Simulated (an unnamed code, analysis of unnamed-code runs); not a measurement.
# Preparing AlN (P6_3mc) as a host crystal, part 2 of 3

Aim: the runs on the perfect crystal AlN (P6_3mc) that a defect calculation needs first.

unnamed code; plane-wave PAW DFT, PBE; relaxation of the host's cell and atoms; PAW set soft_1 (the session's first sound run).

So far. Step 2 (Host cell relaxation): Little changed from the start: no atom moved by 0.005 Å and no cell edge by 0.1 %.

## (5) Defect free supercell relaxed from its symmetric sites

This cell, the one that will hold the defects, is built from the relaxed host. Its coarser k-points can move the atoms a little, so it is relaxed from the symmetric sites, as the reference for the test of stability.

This step: plane-wave PAW DFT, PBE; relaxation of the defect-free supercell from its symmetric sites; PAW set soft_1 (unnamed code).

Contents of pristine.symmetric/input.yaml:

```yaml
crystal:
  lattice:
    - [9.3892708731, 8.66e-08, 0.0]
    - [-4.6946355116, 8.1313470558, 0.0]
    - [0.0, 0.0, 10.0348066097]
  atoms:
    - { symbol: Al, position: [0.2222222222, 0.1111111111, 0.2496176868] }
    - { symbol: Al, position: [0.1111111111, 0.2222222222, 0.4996176868] }
    - { symbol: "N", position: [0.2222222222, 0.1111111111, 0.4403823132] }
    - { symbol: "N", position: [0.1111111111, 0.2222222222, 0.1903823132] }
    - { symbol: Al, position: [0.2222222222, 0.1111111111, 0.7496176868] }
    - { symbol: Al, position: [0.1111111111, 0.2222222222, 0.9996176868] }
    - { symbol: "N", position: [0.2222222222, 0.1111111111, 0.9403823132] }
    - { symbol: "N", position: [0.1111111111, 0.2222222222, 0.6903823132] }
    - { symbol: Al, position: [0.2222222222, 0.4444444444, 0.2496176868] }
    - { symbol: Al, position: [0.1111111111, 0.5555555556, 0.4996176868] }
    - { symbol: "N", position: [0.2222222222, 0.4444444444, 0.4403823132] }
    - { symbol: "N", position: [0.1111111111, 0.5555555556, 0.1903823132] }
    - { symbol: Al, position: [0.2222222222, 0.4444444444, 0.7496176868] }
    - { symbol: Al, position: [0.1111111111, 0.5555555556, 0.9996176868] }
    - { symbol: "N", position: [0.2222222222, 0.4444444444, 0.9403823132] }
    - { symbol: "N", position: [0.1111111111, 0.5555555556, 0.6903823132] }
    - { symbol: Al, position: [0.2222222222, 0.7777777778, 0.2496176868] }
    - { symbol: Al, position: [0.1111111111, 0.8888888889, 0.4996176868] }
    - { symbol: "N", position: [0.2222222222, 0.7777777778, 0.4403823132] }
    - { symbol: "N", position: [0.1111111111, 0.8888888889, 0.1903823132] }
    - { symbol: Al, position: [0.2222222222, 0.7777777778, 0.7496176868] }
    - { symbol: Al, position: [0.1111111111, 0.8888888889, 0.9996176868] }
    - { symbol: "N", position: [0.2222222222, 0.7777777778, 0.9403823132] }
    - { symbol: "N", position: [0.1111111111, 0.8888888889, 0.6903823132] }
    - { symbol: Al, position: [0.5555555556, 0.1111111111, 0.2496176868] }
    - { symbol: Al, position: [0.4444444444, 0.2222222222, 0.4996176868] }
    - { symbol: "N", position: [0.5555555556, 0.1111111111, 0.4403823132] }
    - { symbol: "N", position: [0.4444444444, 0.2222222222, 0.1903823132] }
    - { symbol: Al, position: [0.5555555556, 0.1111111111, 0.7496176868] }
    - { symbol: Al, position: [0.4444444444, 0.2222222222, 0.9996176868] }
    - { symbol: "N", position: [0.5555555556, 0.1111111111, 0.9403823132] }
    - { symbol: "N", position: [0.4444444444, 0.2222222222, 0.6903823132] }
    - { symbol: Al, position: [0.5555555556, 0.4444444444, 0.2496176868] }
    - { symbol: Al, position: [0.4444444444, 0.5555555556, 0.4996176868] }
    - { symbol: "N", position: [0.5555555556, 0.4444444444, 0.4403823132] }
    - { symbol: "N", position: [0.4444444444, 0.5555555556, 0.1903823132] }
    - { symbol: Al, position: [0.5555555556, 0.4444444444, 0.7496176868] }
    - { symbol: Al, position: [0.4444444444, 0.5555555556, 0.9996176868] }
    - { symbol: "N", position: [0.5555555556, 0.4444444444, 0.9403823132] }
    - { symbol: "N", position: [0.4444444444, 0.5555555556, 0.6903823132] }
    - { symbol: Al, position: [0.5555555556, 0.7777777778, 0.2496176868] }
    - { symbol: Al, position: [0.4444444444, 0.8888888889, 0.4996176868] }
    - { symbol: "N", position: [0.5555555556, 0.7777777778, 0.4403823132] }
    - { symbol: "N", position: [0.4444444444, 0.8888888889, 0.1903823132] }
    - { symbol: Al, position: [0.5555555556, 0.7777777778, 0.7496176868] }
    - { symbol: Al, position: [0.4444444444, 0.8888888889, 0.9996176868] }
    - { symbol: "N", position: [0.5555555556, 0.7777777778, 0.9403823132] }
    - { symbol: "N", position: [0.4444444444, 0.8888888889, 0.6903823132] }
    - { symbol: Al, position: [0.8888888889, 0.1111111111, 0.2496176868] }
    - { symbol: Al, position: [0.7777777778, 0.2222222222, 0.4996176868] }
    - { symbol: "N", position: [0.8888888889, 0.1111111111, 0.4403823132] }
    - { symbol: "N", position: [0.7777777778, 0.2222222222, 0.1903823132] }
    - { symbol: Al, position: [0.8888888889, 0.1111111111, 0.7496176868] }
    - { symbol: Al, position: [0.7777777778, 0.2222222222, 0.9996176868] }
    - { symbol: "N", position: [0.8888888889, 0.1111111111, 0.9403823132] }
    - { symbol: "N", position: [0.7777777778, 0.2222222222, 0.6903823132] }
    - { symbol: Al, position: [0.8888888889, 0.4444444444, 0.2496176868] }
    - { symbol: Al, position: [0.7777777778, 0.5555555556, 0.4996176868] }
    - { symbol: "N", position: [0.8888888889, 0.4444444444, 0.4403823132] }
    - { symbol: "N", position: [0.7777777778, 0.5555555556, 0.1903823132] }
    - { symbol: Al, position: [0.8888888889, 0.4444444444, 0.7496176868] }
    - { symbol: Al, position: [0.7777777778, 0.5555555556, 0.9996176868] }
    - { symbol: "N", position: [0.8888888889, 0.4444444444, 0.9403823132] }
    - { symbol: "N", position: [0.7777777778, 0.5555555556, 0.6903823132] }
    - { symbol: Al, position: [0.8888888889, 0.7777777778, 0.2496176868] }
    - { symbol: Al, position: [0.7777777778, 0.8888888889, 0.4996176868] }
    - { symbol: "N", position: [0.8888888889, 0.7777777778, 0.4403823132] }
    - { symbol: "N", position: [0.7777777778, 0.8888888889, 0.1903823132] }
    - { symbol: Al, position: [0.8888888889, 0.7777777778, 0.7496176868] }
    - { symbol: Al, position: [0.7777777778, 0.8888888889, 0.9996176868] }
    - { symbol: "N", position: [0.8888888889, 0.7777777778, 0.9403823132] }
    - { symbol: "N", position: [0.7777777778, 0.8888888889, 0.6903823132] }
basis:
  ecutwfc: 420
  xc_grid: 2
hamiltonian:
  xc: pbe
  pseudopotentials: { kind: paw, paw: { folder: soft_1 } }
kpoints:
  mp_grid: { grid: [1, 1, 1] }
scf:
  occupations: { method: fermi_dirac, width: 0.01 }
  max_iter: 80
output:
  forces: true
relax:
  f_tol: 0.01
  max_steps: 60
  escape_saddle: false
checkpoint:
  write: "../pristine.symmetric.run"
  compress: false
  write_wavefunctions: false
  write_every: 100000
```

Started as:

```
> dft run input.yaml --threads 4 --pin off --max-ram 7536MiB --backend cpu --events-out ev --progress --plain --runs-dir out
```

Numbers of over 12 decimals in the logs are rounded to 6 here.

Log:

```text
[...]
Crystal: 72 atoms, lattice volume = 766.132 Å³
Basis set: ecut = 420 eV, 14913 PW (Γ), exchange–correlation on 128×128×144 points (8 copies of the dense FFT grid, shifted against one another)
Bands: 216, of which v1, the nominal top of the filled ones, is band 144 counted from 1 (143 counted from 0)
Symmetry: 216 space group operations
[...]
k-points: 1
[...]
SCF iter   1: F=—  HF=-33322.571585 eV  |F-HF|=—  |Δ(HF+E_count)|=         —  Δρ=1.38e-1  dr2=1.79e2  ethr=3.10e-3  ⟨swp⟩=6.0  Hψ=952  notcnv=0
[...]
SCF iter   7: F=-33270.030171 eV  HF=-33270.030171 eV  |F-HF|=1.11e-7  |Δ(HF+E_count)|=   1.52e-5  Δρ=5.11e-6  dr2=1.52e-7  ethr=8.68e-10  ⟨swp⟩=4.0  Hψ=555  notcnv=0
SCF 1 converged in 7 iterations: F = -33270.030171 eV  dr2 = 1.52e-7
[...]
relax step   1: F+E_penalty+E_count = -33270.03017122 eV  Δ(F+E_penalty+E_count) = +0.000e0 eV  max|allowed force component| = 6.816e-2 eV/Å  Δτ_max = 0.0000 Å  (7 SCF iters, dr2 threshold 2.50e-6 eV, accepted)
[...]
relax step   2: F+E_penalty+E_count = -33270.03334306 eV  Δ(F+E_penalty+E_count) = -3.172e-3 eV  max|allowed force component| = 5.043e-2 eV/Å  Δτ_max = 0.0007 Å  (4 SCF iters, dr2 threshold 2.90e-7 eV, accepted)
relax step   3: F+E_penalty+E_count = -33270.03722246 eV  Δ(F+E_penalty+E_count) = -3.879e-3 eV  max|allowed force component| = 7.079e-4 eV/Å  Δτ_max = 0.0021 Å  (5 SCF iters, dr2 threshold 1.59e-7 eV, accepted)
[...]
SCF iter   3: F=-33270.037222 eV  HF=-33270.037222 eV  |F-HF|=1.04e-8  |Δ(HF+E_count)|=   9.18e-9  Δρ=3.57e-6  dr2=4.90e-8  ethr=1.95e-11  ⟨swp⟩=1.0  Hψ=370  notcnv=0
SCF 4 converged in 3 iterations: F = -33270.037222 eV  dr2 = 4.90e-8
relax step   4: F+E_penalty+E_count = -33270.03722247 eV  Δ(F+E_penalty+E_count) = -4.104e-9 eV  max|allowed force component| = 7.042e-4 eV/Å  Δτ_max = 0.0000 Å  (3 SCF iters, accepted)
SCF converged after 3 iterations
Free energy (F): -33270.037222 eV
[...]
Internal energy: -33270.037222 eV  (E = F + TS)
E sigma→0 (E₀):  -33270.037222 eV
Fermi energy:    9.015150 eV
[...]
--- Forces (eV/Å), atoms counted from 1 ---
  atom   1  Al     0.00000000     0.00000000    -0.00069223
  atom   2  Al     0.00000000    -0.00000000    -0.00069223
  atom   3  N     -0.00000000    -0.00000000     0.00071611
  atom   4  N     -0.00000000    -0.00000000     0.00071611
  atom   5  Al     0.00000000    -0.00000000    -0.00069223
  atom   6  Al     0.00000000    -0.00000000    -0.00069223
  atom   7  N     -0.00000000    -0.00000000     0.00071611
  atom   8  N     -0.00000000    -0.00000000     0.00071611
  atom   9  Al     0.00000000    -0.00000000    -0.00069223
  atom  10  Al     0.00000000    -0.00000000    -0.00069223
  atom  11  N     -0.00000000     0.00000000     0.00071611
  atom  12  N     -0.00000000    -0.00000000     0.00071611
  atom  13  Al     0.00000000     0.00000000    -0.00069223
  atom  14  Al     0.00000000    -0.00000000    -0.00069223
  atom  15  N     -0.00000000    -0.00000000     0.00071611
  atom  16  N     -0.00000000     0.00000000     0.00071611
  atom  17  Al     0.00000000    -0.00000000    -0.00069223
  atom  18  Al     0.00000000    -0.00000000    -0.00069223
  atom  19  N     -0.00000000    -0.00000000     0.00071611
  atom  20  N     -0.00000000    -0.00000000     0.00071611
  atom  21  Al     0.00000000     0.00000000    -0.00069223
  atom  22  Al     0.00000000     0.00000000    -0.00069223
  atom  23  N     -0.00000000     0.00000000     0.00071611
  atom  24  N     -0.00000000    -0.00000000     0.00071611
  atom  25  Al     0.00000000    -0.00000000    -0.00069223
  atom  26  Al     0.00000000     0.00000000    -0.00069223
  atom  27  N     -0.00000000     0.00000000     0.00071611
  atom  28  N     -0.00000000     0.00000000     0.00071611
  atom  29  Al     0.00000000     0.00000000    -0.00069223
  atom  30  Al     0.00000000     0.00000000    -0.00069223
  atom  31  N     -0.00000000     0.00000000     0.00071611
  atom  32  N     -0.00000000     0.00000000     0.00071611
  atom  33  Al     0.00000000    -0.00000000    -0.00069223
  atom  34  Al     0.00000000    -0.00000000    -0.00069223
  atom  35  N     -0.00000000    -0.00000000     0.00071611
  atom  36  N     -0.00000000     0.00000000     0.00071611
  atom  37  Al     0.00000000    -0.00000000    -0.00069223
  atom  38  Al     0.00000000    -0.00000000    -0.00069223
  atom  39  N     -0.00000000    -0.00000000     0.00071611
  atom  40  N     -0.00000000     0.00000000     0.00071611
[...]
atom  61  Al     0.00000000     0.00000000    -0.00069223
  atom  62  Al     0.00000000     0.00000000    -0.00069223
  atom  63  N     -0.00000000    -0.00000000     0.00071611
  atom  64  N     -0.00000000    -0.00000000     0.00071611
  atom  65  Al     0.00000000     0.00000000    -0.00069223
  atom  66  Al     0.00000000    -0.00000000    -0.00069223
  atom  67  N     -0.00000000     0.00000000     0.00071611
  atom  68  N     -0.00000000     0.00000000     0.00071611
  atom  69  Al     0.00000000    -0.00000000    -0.00069223
  atom  70  Al     0.00000000    -0.00000000    -0.00069223
  atom  71  N     -0.00000000     0.00000000     0.00071611
  atom  72  N     -0.00000000    -0.00000000     0.00071611
  max |Σ_I F_I| component: 8.60e-4 eV/Å
--- Relaxed structure (4 steps of the walk, 4 accepted, 0 SCFs on fresh bases) ---
  F+E_penalty+E_count = -33270.03722247 eV   max|allowed force component| = 7.042e-4 eV/Å
  atoms:
    - { symbol: Al, position: [0.222222, 0.111111, 0.249333] }
    - { symbol: Al, position: [0.111111, 0.222222, 0.499333] }
    - { symbol: N, position: [0.222222, 0.111111, 0.440667] }
    - { symbol: N, position: [0.111111, 0.222222, 0.190667] }
    - { symbol: Al, position: [0.222222, 0.111111, 0.749333] }
    - { symbol: Al, position: [0.111111, 0.222222, 0.999333] }
    - { symbol: N, position: [0.222222, 0.111111, 0.940667] }
    - { symbol: N, position: [0.111111, 0.222222, 0.690667] }
    - { symbol: Al, position: [0.222222, 0.444444, 0.249333] }
    - { symbol: Al, position: [0.111111, 0.555556, 0.499333] }
    - { symbol: N, position: [0.222222, 0.444444, 0.440667] }
    - { symbol: N, position: [0.111111, 0.555556, 0.190667] }
    - { symbol: Al, position: [0.222222, 0.444444, 0.749333] }
    - { symbol: Al, position: [0.111111, 0.555556, 0.999333] }
    - { symbol: N, position: [0.222222, 0.444444, 0.940667] }
    - { symbol: N, position: [0.111111, 0.555556, 0.690667] }
    - { symbol: Al, position: [0.222222, 0.777778, 0.249333] }
    - { symbol: Al, position: [0.111111, 0.888889, 0.499333] }
    - { symbol: N, position: [0.222222, 0.777778, 0.440667] }
    - { symbol: N, position: [0.111111, 0.888889, 0.190667] }
    - { symbol: Al, position: [0.222222, 0.777778, 0.749333] }
    - { symbol: Al, position: [0.111111, 0.888889, 0.999333] }
    - { symbol: N, position: [0.222222, 0.777778, 0.940667] }
    - { symbol: N, position: [0.111111, 0.888889, 0.690667] }
    - { symbol: Al, position: [0.555556, 0.111111, 0.249333] }
    - { symbol: Al, position: [0.444444, 0.222222, 0.499333] }
    - { symbol: N, position: [0.555556, 0.111111, 0.440667] }
    - { symbol: N, position: [0.444444, 0.222222, 0.190667] }
    - { symbol: Al, position: [0.555556, 0.111111, 0.749333] }
    - { symbol: Al, position: [0.444444, 0.222222, 0.999333] }
    - { symbol: N, position: [0.555556, 0.111111, 0.940667] }
    - { symbol: N, position: [0.444444, 0.222222, 0.690667] }
    - { symbol: Al, position: [0.555556, 0.444444, 0.249333] }
    - { symbol: Al, position: [0.444444, 0.555556, 0.499333] }
    - { symbol: N, position: [0.555556, 0.444444, 0.440667] }
    - { symbol: N, position: [0.444444, 0.555556, 0.190667] }
    - { symbol: Al, position: [0.555556, 0.444444, 0.749333] }
    - { symbol: Al, position: [0.444444, 0.555556, 0.999333] }
    - { symbol: N, position: [0.555556, 0.444444, 0.940667] }
    - { symbol: N, position: [0.444444, 0.555556, 0.690667] }
    - { symbol: Al, position: [0.555556, 0.777778, 0.249333] }
    - { symbol: Al, position: [0.444444, 0.888889, 0.499333] }
    - { symbol: N, position: [0.555556, 0.777778, 0.440667] }
    - { symbol: N, position: [0.444444, 0.888889, 0.190667] }
    - { symbol: Al, position: [0.555556, 0.777778, 0.749333] }
    - { symbol: Al, position: [0.444444, 0.888889, 0.999333] }
    - { symbol: N, position: [0.555556, 0.777778, 0.940667] }
    - { symbol: N, position: [0.444444, 0.888889, 0.690667] }
    - { symbol: Al, position: [0.888889, 0.111111, 0.249333] }
    - { symbol: Al, position: [0.777778, 0.222222, 0.499333] }
    - { symbol: N, position: [0.888889, 0.111111, 0.440667] }
    - { symbol: N, position: [0.777778, 0.222222, 0.190667] }
    - { symbol: Al, position: [0.888889, 0.111111, 0.749333] }
    - { symbol: Al, position: [0.777778, 0.222222, 0.999333] }
    - { symbol: N, position: [0.888889, 0.111111, 0.940667] }
    - { symbol: N, position: [0.777778, 0.222222, 0.690667] }
    - { symbol: Al, position: [0.888889, 0.444444, 0.249333] }
    - { symbol: Al, position: [0.777778, 0.555556, 0.499333] }
    - { symbol: N, position: [0.888889, 0.444444, 0.440667] }
    - { symbol: N, position: [0.777778, 0.555556, 0.190667] }
    - { symbol: Al, position: [0.888889, 0.444444, 0.749333] }
    - { symbol: Al, position: [0.777778, 0.555556, 0.999333] }
    - { symbol: N, position: [0.888889, 0.444444, 0.940667] }
    - { symbol: N, position: [0.777778, 0.555556, 0.690667] }
    - { symbol: Al, position: [0.888889, 0.777778, 0.249333] }
    - { symbol: Al, position: [0.777778, 0.888889, 0.499333] }
    - { symbol: N, position: [0.888889, 0.777778, 0.440667] }
    - { symbol: N, position: [0.777778, 0.888889, 0.190667] }
    - { symbol: Al, position: [0.888889, 0.777778, 0.749333] }
    - { symbol: Al, position: [0.777778, 0.888889, 0.999333] }
    - { symbol: N, position: [0.888889, 0.777778, 0.940667] }
    - { symbol: N, position: [0.777778, 0.888889, 0.690667] }
```

Run time: 8.4 s. Hardware: 4 threads of Arm Neoverse V1, shared host; peak memory 0.8 GiB.

Hardly anything moved in the relaxation; the energy changed by under 0.2 meV an atom.

(Part 2 of 3 ends here.)

[Logs are printed without paths, hosts, clocks, repeated set-up lines and the standing remarks that a program may print on its own settings, such as how far it seeks lower states.]

[Hosts, paths, dates, database ids (printed as entryN), source tags and the programs' standing remarks are cut or masked in the printed files.]

[Runs of the host that timed out are not shown.]

[For some hosts the program warned that the k-mesh of the response run may be too coarse for force constants and the static dielectric constant; such warnings are not always shown.]
